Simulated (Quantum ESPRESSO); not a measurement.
# How volume moves the moments of MnS (Browneite)

How does volume change the magnetic state of MnS (Browneite)?

Program: Quantum ESPRESSO 7.5. Level of theory: PBE; plane waves with GBRV 1.5 PBE potentials, no spin-orbit coupling. Results are calculated unless marked as measured.

### 1. Starting point

The structure is cubic, space group F-43m (No. 216). The conventional cell has a = 5.600 Å, b = 5.600 Å, c = 5.600 Å, α = 90.00°, β = 90.00°, γ = 90.00°. Nearest to Mn lie 4 S at 2.42 Å. S has 4 Mn at 2.42 Å nearest. Farther neighbours and most contacts between anions are not listed.

Structure file:

```
Mn S
1.0
     0.00000    2.80000    2.80000
     2.80000    0.00000    2.80000
     2.80000    2.80000    0.00000
Mn S
1 1
Cartesian
  0.0000 0.0000 0.0000
  1.4000 1.4000 1.4000
```

The cell comes from the Crystallography Open Database.

### 2. Volume 0.8, ferro +

All lengths scale alike; the factor is that of the volume. Atoms keep their fractional places. Seeded atoms are those given a starting moment.

ASE passes magmoms on as starting_magnetization. pw.x reads values of 1 or more as Bohr magnetons; where all are smaller, it reads them as fractions of the valence charge.

File pw.py:

```python
from ase import Atoms
from ase.calculators.espresso import Espresso, EspressoProfile

atoms = Atoms(['Mn', 'S'],
    cell=[[0.0, 2.59928975, 2.59928975],
         [2.59928975, 0.0, 2.59928975],
         [2.59928975, 2.59928975, 0.0]],
    scaled_positions=[[0.0, 0.0, 0.0],
         [0.25, 0.25, 0.25]],
    pbc=True,
    magmoms=[4.5, 0.0])
input_data = {
    'control': {'calculation': 'scf', 'prefix': 'pwscf', 'outdir': './tmp', 'disk_io': 'nowf', 'tprnfor': True, 'tstress': True},
    'system': {'ecutwfc': 40.0, 'ecutrho': 280.0, 'nbnd': 19, 'occupations': 'smearing', 'smearing': 'fd', 'degauss': 0.00999582, 'nspin': 2},
    'electrons': {'conv_thr': 4e-09, 'electron_maxstep': 150, 'mixing_beta': 0.3},
}
atoms.calc = Espresso(
    profile=EspressoProfile(command='mpirun -n 2 pw.x -nk 2', pseudo_dir='pseudo'),
    pseudopotentials={'Mn': 'mn_pbe_v1.5.uspp.F.UPF', 'S': 's_pbe_v1.4.uspp.F.UPF'},
    input_data=input_data,
    kpts=(6, 6, 6),
    koffset=(0, 0, 0))
atoms.get_potential_energy()
energy = atoms.calc.results['free_energy']
print(f'free energy: {energy:.6f} eV')
print('site moments (muB):', atoms.get_magnetic_moments().round(3))
```

File espresso.pwi:

```
&CONTROL
   calculation      = 'scf'
   tstress          = .true.
   tprnfor          = .true.
   outdir           = './tmp'
   prefix           = 'pwscf'
   disk_io          = 'nowf'
   pseudo_dir       = 'pseudo'
/
&SYSTEM
   nbnd             = 19
   ecutwfc          = 40.0
   ecutrho          = 280.0
   occupations      = 'smearing'
   degauss          = 0.00999582
   smearing         = 'fd'
   nspin            = 2
   starting_magnetization(1) = 4.5
   starting_magnetization(2) = 0.0
   ntyp             = 2
   nat              = 2
   ibrav            = 0
/
&ELECTRONS
   electron_maxstep = 150
   conv_thr         = 4e-09
   mixing_beta      = 0.3
/
&IONS
/
&CELL
/
&FCP
/
&RISM
/
ATOMIC_SPECIES
Mn  54.938044 mn_pbe_v1.5.uspp.F.UPF
S  32.06 s_pbe_v1.4.uspp.F.UPF

K_POINTS automatic
6 6 6  0 0 0

CELL_PARAMETERS angstrom
0.00000000000000 2.59928975000000 2.59928975000000
2.59928975000000 0.00000000000000 2.59928975000000
2.59928975000000 2.59928975000000 0.00000000000000

ATOMIC_POSITIONS angstrom
Mn  0.0000000000 0.0000000000 0.0000000000  
S  1.2996448750 1.2996448750 1.2996448750
```

The run is started by

```sh
> OMP_NUM_THREADS=1 python3 pw.py > pw.log
```

The log of the run:

```text
free energy: -3202.246579 eV
site moments (muB): [3.227 0.032]

--- espresso.pwo ---
Program PWSCF v.7.5 starts

Warning: card &CELL ignored
Warning: card &FCP ignored
Warning: card &RISM ignored

     Message from routine setup:
     using ibrav=0 with symmetry is DISCOURAGED, use correct ibrav instead

     K-points division:     npool     =       2
     Subspace diagonalization in iterative solution of the eigenvalue problem:

     bravais-lattice index     =            0
     lattice parameter (alat)  =       6.9465  a.u.
     unit-cell volume          =     237.0231 (a.u.)^3
     number of atoms/cell      =            2
     number of atomic types    =            2
     number of electrons       =        21.00
     number of Kohn-Sham states=           19
     kinetic-energy cutoff     =      40.0000  Ry
     charge density cutoff     =     280.0000  Ry
     scf convergence threshold =      4.0E-09
     mixing beta               =       0.3000
     number of iterations used =            8  plain     mixing
     Exchange-correlation=  SLA  PW   PBX  PBC
                           (   1   4   3   4   0   0   0)

     celldm(1)=   6.946540  celldm(2)=   0.000000  celldm(3)=   0.000000
     celldm(4)=   0.000000  celldm(5)=   0.000000  celldm(6)=   0.000000

     crystal axes: (cart. coord. in units of alat)
               a(1) = (   0.000000   0.707107   0.707107 )
               a(2) = (   0.707107   0.000000   0.707107 )
               a(3) = (   0.707107   0.707107   0.000000 )

     reciprocal axes: (cart. coord. in units 2 pi/alat)
               b(1) = ( -0.707107  0.707107  0.707107 )
               b(2) = (  0.707107 -0.707107  0.707107 )
               b(3) = (  0.707107  0.707107 -0.707107 )

     PseudoPot. # 1 for Mn read from file:
     mn_pbe_v1.5.uspp.F.UPF
     Pseudo is Ultrasoft + core correction, Zval = 15.0

     PseudoPot. # 2 for S  read from file:
     s_pbe_v1.4.uspp.F.UPF
     Pseudo is Ultrasoft + core correction, Zval =  6.0

     atomic species   valence    mass     pseudopotential
     Mn               15.00    54.93804     Mn( 1.00)
     S                 6.00    32.06000     S ( 1.00)

     Starting magnetic structure
     atomic species   magnetization
     Mn              0.300
     S               0.000

     24 Sym. Ops. (no inversion) found

   Cartesian axes

     site n.     atom                  positions (alat units)
         1        Mn     tau(   1) = (   0.0000000   0.0000000   0.0000000  )
         2        S      tau(   2) = (   0.3535534   0.3535534   0.3535534  )

     number of k points=    16  Fermi-Dirac smearing, width (Ry)=  0.0100
                       cart. coord. in units 2pi/alat
        k(    1) = (   0.0000000   0.0000000   0.0000000), wk =   0.0046296
        k(    2) = (   0.1178511   0.1178511  -0.1178511), wk =   0.0370370
        k(    3) = (   0.2357023   0.2357023  -0.2357023), wk =   0.0370370
        k(    4) = (  -0.3535534  -0.3535534   0.3535534), wk =   0.0185185
        k(    5) = (   0.2357023   0.0000000  -0.0000000), wk =   0.0277778
        [... 11 further k-points ...]

     Dense  grid:    18883 G-vectors     FFT dimensions: (  40,  40,  40)

     Smooth grid:     7991 G-vectors     FFT dimensions: (  27,  27,  27)

     Check: negative core charge=   -0.000036
     Generating pointlists ...
     new r_m :   0.2526 (alat units)  1.7547 (a.u.) for type    1
     new r_m :   0.2526 (alat units)  1.7547 (a.u.) for type    2

     Initial potential from superposition of free atoms

     starting charge      20.4999, renormalised to      21.0000
     Starting wfcs are   17 randomized atomic wfcs +    2 random wfcs

     Self-consistent Calculation

     iteration #  1     ecut=    40.00 Ry     beta= 0.30
     Davidson diagonalization with overlap
     ethr =  1.00E-02,  avg # of iterations =  6.3

     total energy              =    -235.11873218 Ry
     estimated scf accuracy    <       0.90765891 Ry

     total magnetization       =     3.80 Bohr mag/cell
     absolute magnetization    =     3.80 Bohr mag/cell

     iteration #  2     ecut=    40.00 Ry     beta= 0.30
     Davidson diagonalization with overlap
     ethr =  4.32E-03,  avg # of iterations =  1.9

     total energy              =    -235.32863405 Ry
     estimated scf accuracy    <       0.15951761 Ry

     total magnetization       =     3.77 Bohr mag/cell
     absolute magnetization    =     3.77 Bohr mag/cell

     [... further iterations left out ...]

     iteration # 12     ecut=    40.00 Ry     beta= 0.30
     Davidson diagonalization with overlap
     ethr =  7.39E-11,  avg # of iterations =  4.3

     negative rho (up, down):  0.000E+00 7.861E-05

     total energy              =    -235.36080299 Ry
     estimated scf accuracy    <          4.8E-09 Ry

     total magnetization       =     3.77 Bohr mag/cell
     absolute magnetization    =     3.77 Bohr mag/cell

     iteration # 13     ecut=    40.00 Ry     beta= 0.30
     Davidson diagonalization with overlap
     ethr =  2.31E-11,  avg # of iterations =  1.5

     negative rho (up, down):  0.000E+00 7.855E-05

     Magnetic moment per site  (integrated on atomic sphere of radius R)
     atom   1 (R=0.253)  charge= 12.7544  magn=  3.2273
     atom   2 (R=0.253)  charge=  3.7785  magn=  0.0315

     End of self-consistent calculation

     [... lines left out ...]
     the Fermi energy is    10.0267 ev

!    total energy              =    -235.36080301 Ry
     estimated scf accuracy    <          7.0E-10 Ry
     smearing contrib. (-TS)   =      -0.00826603 Ry
     internal energy E=F+TS    =    -235.35253698 Ry

     The total energy is F=E-TS. E is the sum of the following terms:
     one-electron contribution =    -142.26438587 Ry
     hartree contribution      =      78.62739825 Ry
     xc contribution           =     -35.21185558 Ry
     ewald contribution        =    -136.50369378 Ry

     total magnetization       =     3.77 Bohr mag/cell
     absolute magnetization    =     3.77 Bohr mag/cell

     convergence has been achieved in  13 iterations

     negative rho (up, down):  0.000E+00 7.855E-05

     Forces acting on atoms (cartesian axes, Ry/au):

     atom    1 type  1   force =     0.00000000    0.00000000    0.00000000
     atom    2 type  2   force =     0.00000000    0.00000000    0.00000000

     Total force =     0.000000     Total SCF correction =     0.000000

     Computing stress (Cartesian axis) and pressure

     negative rho (up, down):  0.000E+00 7.855E-05
          total   stress  (Ry/bohr**3)                   (kbar)     P=       97.00
   0.00065943  -0.00000000  -0.00000000           97.00       -0.00       -0.00
  -0.00000000   0.00065943  -0.00000000           -0.00       97.00       -0.00
  -0.00000000  -0.00000000   0.00065943           -0.00       -0.00       97.00

=------------------------------------------------------------------------------=
   JOB DONE.
=------------------------------------------------------------------------------=
```

The job ended after 7.6 s (2 MPI ranks of Intel Xeon 6975P-C (Granite Rapids), shared host; peak memory 0.28 GiB).

Spin moment in the atom's sphere by atom:

| atom | spin moment in the atom's sphere (μB) |
| --- | --- |
| Mn1 | 3.23 |
| S2 | 0.03 |

Numbers from this step:

```yaml
smearing_term_ts: 0.1125 eV
pressure: 9.700 GPa
magnetization: 3.767 μB
absolute_magnetization: 3.77 μB
final_state: ferromagnetic
```

### 3. Volume 0.8, antiferro q=(0,1/2,1/2) +-

The wavevector q is in fractions of the reciprocal vectors of the crystal's primitive cell, as the cells of these inputs are built from it; moments change sign between cells as cos(2π q·R).

File pw.py:

```python
from ase import Atoms
from ase.calculators.espresso import Espresso, EspressoProfile

atoms = Atoms(['Mn', 'Mn', 'S', 'S'],
    cell=[[0.0, 2.59928975, 2.59928975],
         [5.19857949, 0.0, 5.19857949],
         [5.19857949, 2.59928975, 2.59928975]],
    scaled_positions=[[0.0, 0.0, 0.0],
         [0.0, 0.5, 0.0],
         [0.25, 0.0, 0.25],
         [0.25, 0.5, 0.25]],
    pbc=True,
    magmoms=[4.5, -4.5, 0.0, 0.0])
input_data = {
    'control': {'calculation': 'scf', 'prefix': 'pwscf', 'outdir': './tmp', 'disk_io': 'nowf', 'tprnfor': True, 'tstress': True},
    'system': {'ecutwfc': 40.0, 'ecutrho': 280.0, 'nbnd': 30, 'occupations': 'smearing', 'smearing': 'fd', 'degauss': 0.00999582, 'nspin': 2},
    'electrons': {'conv_thr': 8e-09, 'electron_maxstep': 150, 'mixing_beta': 0.3},
}
atoms.calc = Espresso(
    profile=EspressoProfile(command='mpirun -n 2 pw.x -nk 2', pseudo_dir='pseudo'),
    pseudopotentials={'Mn': 'mn_pbe_v1.5.uspp.F.UPF', 'S': 's_pbe_v1.4.uspp.F.UPF'},
    input_data=input_data,
    kpts=(6, 3, 6),
    koffset=(0, 0, 0))
atoms.get_potential_energy()
energy = atoms.calc.results['free_energy']
print(f'free energy: {energy:.6f} eV')
print('site moments (muB):', atoms.get_magnetic_moments().round(3))
```

The run is started by

```sh
> OMP_NUM_THREADS=1 python3 pw.py > pw.log
```

The log of the run:

```text
     [... lines left out ...]
free energy: -6405.273778 eV
site moments (muB): [ 3.384 -3.384  0.     0.   ]
--- espresso.pwo ---
Program PWSCF v.7.5 starts
     [... lines left out ...]
     number of atoms/cell      =            4
     [... lines left out ...]
     number of electrons       =        42.00
     number of Kohn-Sham states=           30
     kinetic-energy cutoff     =      40.0000  Ry
     charge density cutoff     =     280.0000  Ry
     scf convergence threshold =      8.0E-09
     [... lines left out ...]
      8 Sym. Ops. (no inversion) found
     [... lines left out ...]
     number of k points=    20  Fermi-Dirac smearing, width (Ry)=  0.0100
     [... lines left out ...]
     iteration # 13     ecut=    40.00 Ry     beta= 0.30
     [... lines left out ...]
     Magnetic moment per site  (integrated on atomic sphere of radius R)
     atom   1 (R=0.253)  charge= 12.7593  magn=  3.3837
     atom   2 (R=0.253)  charge= 12.7596  magn= -3.3838
     atom   3 (R=0.253)  charge=  3.7937  magn=  0.0000
     atom   4 (R=0.253)  charge=  3.7942  magn=  0.0000
     [... lines left out ...]
     the Fermi energy is    10.0608 ev
!    total energy              =    -470.77898060 Ry
     estimated scf accuracy    <          2.7E-09 Ry
     smearing contrib. (-TS)   =      -0.00353845 Ry
     [... lines left out ...]
     total magnetization       =     0.00 Bohr mag/cell
     absolute magnetization    =     7.91 Bohr mag/cell
     convergence has been achieved in  13 iterations
     [... lines left out ...]
     Total force =     0.000000     Total SCF correction =     0.000014
     [... lines left out ...]
          total   stress  (Ry/bohr**3)                   (kbar)     P=      105.89
     [... lines left out ...]
```

Run time: 36 s. Hardware: 2 MPI ranks; peak memory 0.43 GiB; 70 s of CPU time.

Spin moment in the atom's sphere by atom:

| atom | spin moment in the atom's sphere (μB) |
| --- | --- |
| Mn1 | 3.38 |
| Mn2 | -3.38 |
| S3 | 0.00 |
| S4 | 0.00 |

Numbers from this step:

```
smearing term TS       : 0.04814 eV
pressure               : 10.59 GPa
magnetization          : 0 μB
absolute magnetization : 7.907 μB
final state            : antiferromagnetic
```

[end of part 1 of 2]

[Logs and program files are shortened in this print: banners, set-up blocks, solver, clock and traceback lines can be left out without a mark of their own.]

[Logs are printed without paths, hosts, clocks, repeated set-up lines and the standing remarks that a program may print on its own settings, such as how far it seeks lower states.]

[Hosts, paths, dates, database ids (printed as entryN), source tags and the programs' standing remarks are cut or masked in the printed files.]

[Where a cell is said to come from a database of computed structures, the database is the Materials Project.]
